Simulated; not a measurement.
**GaN (P6_3mc): Sb_N, q = −1**

Aim: the structure, spin and electronic states of Sb_N in GaN (P6_3mc) with charge −1. The model is a cell of 72 host atoms with 1 N taken out and 1 Sb put in.

Main program and level: unnamed code; plane-wave PAW DFT, r2SCAN; relaxation and single points of a defect supercell at fixed charge in a uniform background.

## Step 1: Set-up

The cell holds 72 atoms: 36 Ga, 35 N and 1 Sb. Its edges and angles: a = 9.550 Å, b = 9.550 Å, c = 10.368 Å, α = 90.0°, β = 90.0°, γ = 120.0°. It derives from GaN (space group P6_3mc). Nearest the centre at fractional (0.556, 0.444, 0.438): Sb35 at 0.00 Å, Ga26 at 1.95 Å, Ga58 at 1.95 Å, Ga34 at 1.95 Å, Ga33 at 1.95 Å, N28 at 3.18 Å, N32 at 3.18 Å, N60 at 3.18 Å. The cell carries charge −1.

Structure file:

```xyz
72
Lattice="9.5498 0.0000 0.0000 -4.7749 8.2704 0.0000 0.0000 0.0000 10.3677" Properties=species:S:1:pos:R:3 pbc="T T T"
Ga    1.5916    0.9189    2.5873
Ga    0.0000    1.8379    5.1792
N     1.5916    0.9189    4.5405
N     0.0000    1.8379    1.9486
Ga    1.5916    0.9189    7.7711
Ga    0.0000    1.8379   10.3630
N     1.5916    0.9189    9.7243
N     0.0000    1.8379    7.1324
Ga    0.0000    3.6757    2.5873
Ga   -1.5916    4.5947    5.1792
N     0.0000    3.6757    4.5405
N    -1.5916    4.5947    1.9486
Ga    0.0000    3.6757    7.7711
Ga   -1.5916    4.5947   10.3630
N     0.0000    3.6757    9.7243
N    -1.5916    4.5947    7.1324
Ga   -1.5916    6.4325    2.5873
Ga   -3.1833    7.3515    5.1792
N    -1.5916    6.4325    4.5405
N    -3.1833    7.3515    1.9486
Ga   -1.5916    6.4325    7.7711
Ga   -3.1833    7.3515   10.3630
N    -1.5916    6.4325    9.7243
N    -3.1833    7.3515    7.1324
Ga    4.7749    0.9189    2.5873
Ga    3.1833    1.8379    5.1792
N     4.7749    0.9189    4.5405
N     3.1833    1.8379    1.9486
Ga    4.7749    0.9189    7.7711
Ga    3.1833    1.8379   10.3630
N     4.7749    0.9189    9.7243
N     3.1833    1.8379    7.1324
Ga    3.1833    3.6757    2.5873
Ga    1.5916    4.5947    5.1792
Sb    3.1833    3.6757    4.5405
N     1.5916    4.5947    1.9486
Ga    3.1833    3.6757    7.7711
Ga    1.5916    4.5947   10.3630
N     3.1833    3.6757    9.7243
N     1.5916    4.5947    7.1324
Ga    1.5916    6.4325    2.5873
Ga    0.0000    7.3515    5.1792
N     1.5916    6.4325    4.5405
N     0.0000    7.3515    1.9486
Ga    1.5916    6.4325    7.7711
Ga    0.0000    7.3515   10.3630
N     1.5916    6.4325    9.7243
N     0.0000    7.3515    7.1324
Ga    7.9582    0.9189    2.5873
Ga    6.3665    1.8379    5.1792
N     7.9582    0.9189    4.5405
N     6.3665    1.8379    1.9486
Ga    7.9582    0.9189    7.7711
Ga    6.3665    1.8379   10.3630
N     7.9582    0.9189    9.7243
N     6.3665    1.8379    7.1324
Ga    6.3665    3.6757    2.5873
Ga    4.7749    4.5947    5.1792
N     6.3665    3.6757    4.5405
N     4.7749    4.5947    1.9486
Ga    6.3665    3.6757    7.7711
Ga    4.7749    4.5947   10.3630
N     6.3665    3.6757    9.7243
N     4.7749    4.5947    7.1324
Ga    4.7749    6.4325    2.5873
Ga    3.1833    7.3515    5.1792
N     4.7749    6.4325    4.5405
N     3.1833    7.3515    1.9486
Ga    4.7749    6.4325    7.7711
Ga    3.1833    7.3515   10.3630
N     4.7749    6.4325    9.7243
N     3.1833    7.3515    7.1324
```

The host's dielectric constants go in as inputs: (5.83, 5.83, 6.02) for the electrons alone, (10.10, 10.10, 11.19) with the ions, computed on the host (DFPT, PBEsol, on the r2SCAN cell), and a cell off the functional's own equilibrium shifts the ionic part.

The cell's shortest repeat is 9.5 Å.

The total moment is held at 1 μB.

## Step 2: Relaxing the atoms, r2SCAN

Random displacements of about 0.05 Å break the site symmetry at the start, so that the relaxation can reach a distorted minimum if there is one. Forces are taken at one point at (¼, ¼, ¼). The cell holds 1 electron more than the neutral one, with a uniform background that keeps it neutral on the whole. The electron count is odd, so at least one spin is unpaired; this run locks the moment at 1 μB.

The input, qm1_M1.relax/input.yaml:

```yaml
crystal:
  lattice:
    - [9.54981763, 0.0, 0.0]
    - [-4.77490882, 8.27038467, 0.0]
    - [0.0, 0.0, 10.36766323]
  atoms:
    - { symbol: Ga, position: [0.22222222, 0.11111111, 0.24955312] }
    - { symbol: Ga, position: [0.11111111, 0.22222222, 0.49955312] }
    - { symbol: "N", position: [0.22222222, 0.11111111, 0.43794688] }
    - { symbol: "N", position: [0.11111111, 0.22222222, 0.18794688] }
    - { symbol: Ga, position: [0.22222222, 0.11111111, 0.74955312] }
    - { symbol: Ga, position: [0.11111111, 0.22222222, 0.99955312] }
    - { symbol: "N", position: [0.22222222, 0.11111111, 0.93794688] }
    - { symbol: "N", position: [0.11111111, 0.22222222, 0.68794688] }
    - { symbol: Ga, position: [0.22222222, 0.44444444, 0.24955312] }
    - { symbol: Ga, position: [0.11111111, 0.55555556, 0.49955312] }
    - { symbol: "N", position: [0.22222222, 0.44444444, 0.43794688] }
    - { symbol: "N", position: [0.11111111, 0.55555556, 0.18794688] }
    - { symbol: Ga, position: [0.22222222, 0.44444444, 0.74955312] }
    - { symbol: Ga, position: [0.11111111, 0.55555556, 0.99955312] }
    - { symbol: "N", position: [0.22222222, 0.44444444, 0.93794688] }
    - { symbol: "N", position: [0.11111111, 0.55555556, 0.68794688] }
    - { symbol: Ga, position: [0.22222222, 0.77777778, 0.24955312] }
    - { symbol: Ga, position: [0.11111111, 0.88888889, 0.49955312] }
    - { symbol: "N", position: [0.22222222, 0.77777778, 0.43794688] }
    - { symbol: "N", position: [0.11111111, 0.88888889, 0.18794688] }
    - { symbol: Ga, position: [0.22222222, 0.77777778, 0.74955312] }
    - { symbol: Ga, position: [0.11111111, 0.88888889, 0.99955312] }
    - { symbol: "N", position: [0.22222222, 0.77777778, 0.93794688] }
    - { symbol: "N", position: [0.11111111, 0.88888889, 0.68794688] }
    - { symbol: Ga, position: [0.55555556, 0.11111111, 0.24955312] }
    - { symbol: Ga, position: [0.44444444, 0.22222222, 0.49955312] }
    - { symbol: "N", position: [0.55555556, 0.11111111, 0.43794688] }
    - { symbol: "N", position: [0.44444444, 0.22222222, 0.18794688] }
    - { symbol: Ga, position: [0.55555556, 0.11111111, 0.74955312] }
    - { symbol: Ga, position: [0.44444444, 0.22222222, 0.99955312] }
    - { symbol: "N", position: [0.55555556, 0.11111111, 0.93794688] }
    - { symbol: "N", position: [0.44444444, 0.22222222, 0.68794688] }
    - { symbol: Ga, position: [0.55555556, 0.44444444, 0.24955312] }
    - { symbol: Ga, position: [0.44444444, 0.55555556, 0.49955312] }
    - { symbol: Sb, position: [0.55555556, 0.44444444, 0.43794688] }
    - { symbol: "N", position: [0.44444444, 0.55555556, 0.18794688] }
    - { symbol: Ga, position: [0.55555556, 0.44444444, 0.74955312] }
    - { symbol: Ga, position: [0.44444444, 0.55555556, 0.99955312] }
    - { symbol: "N", position: [0.55555556, 0.44444444, 0.93794688] }
    - { symbol: "N", position: [0.44444444, 0.55555556, 0.68794688] }
    - { symbol: Ga, position: [0.55555556, 0.77777778, 0.24955312] }
    - { symbol: Ga, position: [0.44444444, 0.88888889, 0.49955312] }
    - { symbol: "N", position: [0.55555556, 0.77777778, 0.43794688] }
    - { symbol: "N", position: [0.44444444, 0.88888889, 0.18794688] }
    - { symbol: Ga, position: [0.55555556, 0.77777778, 0.74955312] }
    - { symbol: Ga, position: [0.44444444, 0.88888889, 0.99955312] }
    - { symbol: "N", position: [0.55555556, 0.77777778, 0.93794688] }
    - { symbol: "N", position: [0.44444444, 0.88888889, 0.68794688] }
    - { symbol: Ga, position: [0.88888889, 0.11111111, 0.24955312] }
    - { symbol: Ga, position: [0.77777778, 0.22222222, 0.49955312] }
    - { symbol: "N", position: [0.88888889, 0.11111111, 0.43794688] }
    - { symbol: "N", position: [0.77777778, 0.22222222, 0.18794688] }
    - { symbol: Ga, position: [0.88888889, 0.11111111, 0.74955312] }
    - { symbol: Ga, position: [0.77777778, 0.22222222, 0.99955312] }
    - { symbol: "N", position: [0.88888889, 0.11111111, 0.93794688] }
    - { symbol: "N", position: [0.77777778, 0.22222222, 0.68794688] }
    - { symbol: Ga, position: [0.88888889, 0.44444444, 0.24955312] }
    - { symbol: Ga, position: [0.77777778, 0.55555556, 0.49955312] }
    - { symbol: "N", position: [0.88888889, 0.44444444, 0.43794688] }
    - { symbol: "N", position: [0.77777778, 0.55555556, 0.18794688] }
    - { symbol: Ga, position: [0.88888889, 0.44444444, 0.74955312] }
    - { symbol: Ga, position: [0.77777778, 0.55555556, 0.99955312] }
    - { symbol: "N", position: [0.88888889, 0.44444444, 0.93794688] }
    - { symbol: "N", position: [0.77777778, 0.55555556, 0.68794688] }
    - { symbol: Ga, position: [0.88888889, 0.77777778, 0.24955312] }
    - { symbol: Ga, position: [0.77777778, 0.88888889, 0.49955312] }
    - { symbol: "N", position: [0.88888889, 0.77777778, 0.43794688] }
    - { symbol: "N", position: [0.77777778, 0.88888889, 0.18794688] }
    - { symbol: Ga, position: [0.88888889, 0.77777778, 0.74955312] }
    - { symbol: Ga, position: [0.77777778, 0.88888889, 0.99955312] }
    - { symbol: "N", position: [0.88888889, 0.77777778, 0.93794688] }
    - { symbol: "N", position: [0.77777778, 0.88888889, 0.68794688] }
  host:
    repeats: [3, 3, 2]
    atoms:
      - { symbol: Ga, position: [0.66666667, 0.33333333, 0.49910624] }
      - { symbol: Ga, position: [0.33333333, 0.66666667, 0.99910624] }
      - { symbol: "N", position: [0.66666667, 0.33333333, 0.87589376] }
      - { symbol: "N", position: [0.33333333, 0.66666667, 0.37589376] }
total_charge: -1
basis:
  ecutwfc: 500
  xc_grid: 2
hamiltonian:
  xc: r2scan
  pseudopotentials: { kind: paw, paw: { folder: soft_1 } }
kpoints:
  mp_grid: { grid: [1, 1, 1], shift: [0.25, 0.25, 0.25] }
magnetization:
  spin_polarized: true
  initial_magnetization: 1
  spin_locking: { lock_magnetization: hard }
scf:
  occupations: { method: fixed }
  max_iter: 60
output:
  forces: true
  charged_corrections:
    epsilon: [5.83, 5.83, 6.02]
    static_epsilon: [10.1, 10.1, 11.19]
    defect_position: [0.555556, 0.444444, 0.437947]
relax:
  f_tol: 0.02
  max_steps: 80
  random_displacement: { amplitude: 0.05, seed: 1922 }
checkpoint:
  write: "../qm1_M1.relax.run"
  compress: false
  write_wavefunctions: true
  write_every: 100000
```

On the command line:

```console
> dft run input.yaml --threads 4 --pin off --max-ram 15073MiB --backend cpu --events-out ev --progress --plain --runs-dir out
```

Numbers of over 12 decimals in the logs are rounded to 6 here.

The log of the run:

```text
[... repeated set-up lines and file paths are left out, and long positions are rounded to six places ...]
Warning: This run holds its total moment fixed (magnetization.spin_locking.lock_magnetization: hard) and mixes its density by anderson or broyden (scf.mixing.algorithm, typed or taken by auto). [...]
Engine: dft, aarch64-unknown-linux-gnu
Pseudopotentials: kind: paw
Pseudopotential: Ga, paw, valence charge 13, recommended cutoff 500 eV (meta_gga), soft_1/Ga.paw
Pseudopotential: N, paw, valence charge 5, recommended cutoff 500 eV (meta_gga), soft_1/N.paw
Pseudopotential: Sb, paw, valence charge 15, recommended cutoff 500 eV (meta_gga), soft_1/Sb.paw
Functional definition: r2SCAN
  parameter k0 = 0.174
  parameter k1 = 0.065
  parameter a1 = 4.9479
  exchange = r2scan_x(k0 = k0, k1 = k1, a1 = a1)
  correlation = r2scan_c
Crystal: 72 atoms, lattice volume = 818.845 Å³
Basis set: ecut = 500 eV, 20899 PW (Γ), exchange–correlation on 144×144×160 points (8 copies of the dense FFT grid, shifted against one another)
Bands: 402, of which v1, the nominal top of the filled ones, is band 330 counted from 1 (329 counted from 0)
Symmetry: 1 space group operations
k-points: 1
Non-local potential: Ga, projectors of the file, l = 0: 2, l = 1: 2, l = 2: 3, l = 3: 1
Non-local potential: N, projectors of the file, l = 0: 2, l = 1: 2, l = 2: 1
Non-local potential: Sb, projectors of the file, l = 0: 2, l = 1: 2, l = 2: 2, l = 3: 1
PAW form: soft (Blöchl's): semilocal exchange-correlation on the pseudo side does not see the compensation charge
PAW frozen core: Ga, regenerated for the run's functional (the file was generated under x = pbe(κ = 0.804, μ = 0.219515), c = pbe(β = 0.066725))
PAW frozen core: N, regenerated for the run's functional (the file was generated under x = pbe(κ = 0.804, μ = 0.219515), c = pbe(β = 0.066725))
PAW frozen core: Sb, regenerated for the run's functional (the file was generated under x = pbe(κ = 0.804, μ = 0.219515), c = pbe(β = 0.066725))
PAW one-centre angular grid: Ga, 590 points (default); XC on 160 Gauss nodes
PAW one-centre angular grid: N, 302 points (default); XC on 160 Gauss nodes
PAW one-centre angular grid: Sb, 590 points (default); XC on 160 Gauss nodes
Initial density: superposition of atomic densities (chi_scale 0.1, normalization cell, long waves kept (reshape's long-wave potential 0.17 eV rms))
Starting moments: Σ|m| = 1 μB on 72 of 72 sites
Initial wavefunctions: pseudopotential atomic-orbital guess
Functional: x = r2scan, c = r2scan; τ floored in thin density (d = 2e-4 eV/Å³)
SCF iter   1: F=—  HF=-156448.853903 eV  |F-HF|=—  |Δ(HF+E_count)|=         —  Δρ=5.57e-2 (↑5.41e-2 ↓5.57e-2)  dr2=8.30e1  dr2_τ=2.55e0  dr2_m=2.05e-2  M=1.000 μB ∫|m|=1.036 μB  β_m=1.20  ethr=3.10e-3  ⟨swp⟩=5.0  Hψ=2702  notcnv=0  defer=138
preconditioner: auto → Resta (q_TF=auto, 2.631 Å⁻¹)  ε∞=4.4  [insulator: Δε(μ)=0.708 eV  Ē_g=17.954 eV  n_scr=236 (ndim 8)  ℏωp=33.2 eV  f_vac=0.000  ε∞_Penn≈4.4]
spin=Collinear: Resta preconditioning applied to the charge; magnetization (m = ρ↑ − ρ↓) channel mixes plain (no charge-response kernel on spin).
SCF iter   2: F=—  HF=-156436.416038 eV  |F-HF|=—  |Δ(HF+E_count)|=    1.24e1  Δρ=3.51e-2 (↑3.51e-2 ↓3.47e-2)  dr2=2.95e1  dr2_τ=1.24e-1  dr2_m=6.18e-4  M=1.000 μB ∫|m|=1.100 μB  β_m=1.20  ethr=3.10e-3  ⟨swp⟩=2.0  Hψ=1304  notcnv=0  defer=132  κ⁻¹=1.0e0(r=1)
SCF iter   3: F=—  HF=-156434.763221 eV  |F-HF|=—  |Δ(HF+E_count)|=    1.65e0  Δρ=1.66e-2 (↑1.64e-2 ↓1.66e-2)  dr2=5.01e0  dr2_τ=2.80e-2  dr2_m=8.17e-4  M=1.000 μB ∫|m|=1.124 μB  β_m=1.20  ethr=3.10e-3  ⟨swp⟩=2.0  Hψ=1318  notcnv=0  defer=134  κ⁻¹=7.7e-2(r=2)
SCF iter   4: F=—  HF=-156434.866912 eV  |F-HF|=—  |Δ(HF+E_count)|=   1.04e-1  Δρ=9.27e-3 (↑9.27e-3 ↓9.12e-3)  dr2=1.60e0  dr2_τ=1.46e-2  dr2_m=2.13e-4  M=1.000 μB ∫|m|=1.115 μB  β_m=1.20  ethr=7.61e-4  ⟨swp⟩=2.0  Hψ=679  notcnv=0  defer=138  κ⁻¹=1.1e-2(r=3)
SCF iter   5: F=—  HF=-156434.792365 eV  |F-HF|=—  |Δ(HF+E_count)|=   7.45e-2  Δρ=2.24e-3 (↑2.24e-3 ↓1.98e-3)  dr2=7.31e-2  dr2_τ=5.12e-4  dr2_m=3.87e-4  M=1.000 μB ∫|m|=1.109 μB  β_m=1.20  ethr=2.42e-4  ⟨swp⟩=2.5  Hψ=1411  notcnv=0  defer=140  κ⁻¹=1.6e-4(r=4)
SCF iter   6: F=—  HF=-156434.832305 eV  |F-HF|=—  |Δ(HF+E_count)|=   3.99e-2  Δρ=1.51e-3 (↑1.24e-3 ↓1.51e-3)  dr2=2.99e-2  dr2_τ=1.63e-4  dr2_m=3.45e-4  M=1.000 μB ∫|m|=1.123 μB  β_m=1.20  ethr=1.11e-5  ⟨swp⟩=2.5  Hψ=1104  notcnv=0  defer=141  κ⁻¹=1.5e-4(r=5)
SCF iter   7: F=—  HF=-156434.853404 eV  |F-HF|=—  |Δ(HF+E_count)|=   2.11e-2  Δρ=3.40e-4 (↑3.40e-4 ↓3.03e-4)  dr2=2.07e-3  dr2_τ=1.38e-5  dr2_m=1.88e-5  M=1.000 μB ∫|m|=1.122 μB  β_m=1.20  ethr=4.54e-6  ⟨swp⟩=2.5  Hψ=1326  notcnv=0  defer=141  κ⁻¹=2.0e-5(r=6)
SCF iter   8: F=—  HF=-156434.853754 eV  |F-HF|=—  |Δ(HF+E_count)|=   3.50e-4  Δρ=1.65e-4 (↑1.65e-4 ↓1.65e-4)  dr2=5.39e-4  dr2_τ=4.01e-6  dr2_m=1.36e-6  M=1.000 μB ∫|m|=1.115 μB  β_m=1.20  ethr=3.14e-7  ⟨swp⟩=2.0  Hψ=1231  notcnv=0  defer=139  κ⁻¹=6.8e-6(r=7)
SCF iter   9: F=—  HF=-156434.854054 eV  |F-HF|=—  |Δ(HF+E_count)|=   3.00e-4  Δρ=7.11e-5 (↑6.64e-5 ↓7.11e-5)  dr2=7.44e-5  dr2_τ=9.61e-7  dr2_m=8.35e-7  M=1.000 μB ∫|m|=1.116 μB  β_m=1.20  ethr=8.18e-8  ⟨swp⟩=2.0  Hψ=1321  notcnv=0  defer=141  κ⁻¹=1.4e-6(r=8)
[...]
relax step   7: F+E_penalty+E_count = -156445.58318845 eV  Δ(F+E_penalty+E_count) = -1.886e-8 eV  max|allowed force component| = 1.443e-2 eV/Å  Δτ_max = 0.0000 Å  (2 SCF iters, accepted)
NSCF: frozen V_eff on 1 k-points
the band table was solved once a step of the walk had ended and its energy, with any forces and stress, was formed, with the checks that follow a solve (3029 applications of the Hamiltonian). They found nothing against the state; [...]
iter 1 solved again at ethr=7.66e-12 eV; its pass at ethr=3.10e-3 eV (dr2=5.05e-8 eV) is discarded
SCF iter   1: F=—  HF=-156445.583188 eV  |F-HF|=—  |Δ(HF+E_count)|=         —  Δρ=1.33e-6 (↑1.33e-6 ↓1.32e-6)  dr2=5.04e-8  dr2_τ=2.60e-10  dr2_m=1.05e-10  M=1.000 μB ∫|m|=1.120 μB  β_m=1.20  ethr=7.66e-12  ⟨swp⟩=1.0  Hψ=2236  notcnv=0
SCF iter   2: F=-156445.583188 eV  HF=-156445.583188 eV  |F-HF|=4.27e-8  |Δ(HF+E_count)|=   3.83e-8  Δρ=1.03e-6 (↑1.02e-6 ↓1.03e-6)  dr2=3.10e-8  dr2_τ=1.59e-10  dr2_m=5.41e-12  M=1.000 μB ∫|m|=1.120 μB  ethr=7.65e-12  ⟨swp⟩=3.0  Hψ=1689  notcnv=0
SCF 8 converged in 2 iterations: F = -156445.583188 eV  dr2 = 3.10e-8
NSCF: frozen V_eff on 1 k-points
the band table was solved once a step of the walk had ended and its energy, with any forces and stress, was formed, with the checks that follow a solve (2248 applications of the Hamiltonian). They found nothing against the state; [...]
SCF converged after 2 iterations
Stability not checked: this state was not tested for a lower state beside it, because the mixer in use, unlike msr1, does not test its closes by its own steps (another_mixer; see scf.mixing.algorithm and scf.lower_state_search)
Magnetization: 1.0000 μB (330.0000 up, 329.0000 down)
Absolute magnetization: 1.0899 μB (∫|ρ↑−ρ↓|, with the PAW one-centre terms)
Spin contamination: 0.0006 ħ² per cell (⟨S²⟩ above its minimum at these occupations)
Per-site moments (μB) at R_I (Å): [(0.0023929, 0.802140), (0.00289219, 0.800688), (0.011832, 0.782247), [... 69 left out ...]
Free energy (F): -156445.583188 eV
Harris-Foulkes:  -156445.583188 eV  (|F-HF|=4.27e-8)
Internal energy: -156445.583188 eV  (E = F + TS)
E sigma→0 (E₀):  -156445.583188 eV
Fermi energy:    13.581678 (↑ 13.581678, ↓ 10.645660) eV
--- Per-component energies (eV) ---
  E_band       = -472.933450
  E_kinetic    = 8747.929254
  E_local      = -51700.854943  (includes V_loc(G=0)·N_el)
  E_nonlocal   = -1550.470612
  E_hartree    = 32729.601689
  E_xc         = -4230.596590
  E_vxc        = -5092.569373  (∫ρ·V_xc dr)
  E_paw        = -81523.252161  (= ΣΔE_a)
  E_vpaw       = -16613.874386  (= ΣTr[D̂ρ^β])
  E_aug_tail   = 0.000997  (compensation charges beyond the density's cutoff)
  E_vtau       = 277.701018  (kinetic-family band-sum trace: ∫τ·v_τ [+ j·A + Jᵃ·Aᵃ] dr)
  E_ewald      = -58893.901758
  E_core_change = -24.039063  (= ΣΔE_core)
  E_smearing   = -0.000000  (= −TS)
  E_closure    = 0.000000  (closes the sum)
  E_deformation_potential = -18.513297  (in the stress; not in F)
  Σ components = -156445.583188   (vs F -156445.583188, Δ=0.00e0)
--- Forces (eV/Å), atoms counted from 1 ---
  atom   1  Ga     0.00216048     0.00070915     0.00147354
  atom   2  Ga     0.00264005     0.00213131     0.00076568
  [... 23 atoms left out ...]
  atom  26  Ga     0.00063338     0.00079639     0.01259546
  [... 1 atom left out ...]
  atom  28  N      0.00033978    -0.00477169    -0.00477014
  [... 3 atoms left out ...]
  atom  32  N      0.00023767     0.00808479    -0.00966756
  atom  33  Ga     0.00082552    -0.00108535     0.00679989
  atom  34  Ga    -0.00012614    -0.00156084     0.01300306
  atom  35  Sb    -0.00158242    -0.00348177    -0.00110672
  atom  36  N     -0.00648302     0.00382654    -0.00717972
  [... 21 atoms left out ...]
  atom  58  Ga     0.00314944    -0.00004868     0.01451374
  [... 1 atom left out ...]
  atom  60  N      0.00451518     0.00215178    -0.00547412
  [... 3 atoms left out ...]
  atom  64  N     -0.00741831    -0.00343981    -0.00652476
  [... 8 atoms left out ...]
  max |Σ_I F_I| component: 5.63e-3 eV/Å
--- Charged-cell corrections in eV (Makov–Payne, q = -1.000 e, ε = [10.100, 10.100, 11.190]) ---
  F (periodic)     = -156445.583188  (uncorrected; the corrections below are reported, never added to it)
  E_corr1          = +0.209877  (monopole, q²α_M/2ε̄L, of the cell on which ε is isotropic)
  F Makov-Payne    = -156445.373311  (F + E_corr1; no measured alignment; for a localised charge, not one spread in a band: unchecked)
  no potential alignment in this run, which stands beside a crystal: run the host's input off dft write-host-input, and read the two finished runs by dft place-levels (neither reads a slab, a wire or a sheet, whose cell leaves a vacuum)
--- Band table (eV) ---
  k-point 0 ↑: bands = ["-17.1273", "-17.1260", "-17.1213", "-17.0520", [... 394 left out ...] "19.1462", "19.2382", "19.2975", "19.3660"]
  k-point 0 ↓: bands = ["-17.1264", "-17.1249", "-17.1206", "-17.0514", [... 394 left out ...] "19.1811", "19.2704", "19.3348", "19.4004"]
--- Relaxed structure (7 steps of the walk, 7 accepted, 0 SCFs on fresh bases) ---
  F+E_penalty+E_count = -156445.58318845 eV   max|allowed force component| = 1.443e-2 eV/Å
  atoms:
    - { symbol: Ga, position: [0.223709, 0.111002, 0.248894] }
    - { symbol: Ga, position: [0.111384, 0.222485, 0.499145] }
    [... 23 atoms left out ...]
    - { symbol: Ga, position: [0.423375, 0.180693, 0.514757] }
    [... 1 atom left out ...]
    - { symbol: N, position: [0.439661, 0.212602, 0.174831] }
    [... 3 atoms left out ...]
    - { symbol: N, position: [0.440178, 0.214012, 0.699642] }
    - { symbol: Ga, position: [0.555907, 0.444158, 0.202383] }
    - { symbol: Ga, position: [0.422707, 0.577090, 0.514588] }
    - { symbol: Sb, position: [0.556382, 0.445620, 0.431537] }
    - { symbol: N, position: [0.440109, 0.560179, 0.174937] }
    [... 21 atoms left out ...]
    - { symbol: Ga, position: [0.821273, 0.577470, 0.515001] }
    [... 1 atom left out ...]
    - { symbol: N, position: [0.787583, 0.560446, 0.174574] }
    [... 3 atoms left out ...]
    - { symbol: N, position: [0.786141, 0.559877, 0.699605] }
    [... 8 atoms left out ...]
```

Run time: 8.9 min. Hardware: 4 threads of Arm Neoverse V1, shared host; peak memory 5.1 GiB.

(Continued in part 2 of 3.)

[Logs are printed without paths, hosts, clocks, repeated set-up lines and the standing remarks that a program may print on its own settings, such as how far it seeks lower states.]

[Hosts, paths, dates, database ids (printed as entryN), source tags and the programs' standing remarks are cut or masked in the printed files.]

[A defect's name tells the site on which it was built; relaxed atoms can leave that site.]

[For some hosts the program warned that the k-mesh of the response run may be too coarse for force constants and the static dielectric constant; such warnings are not shown here.]
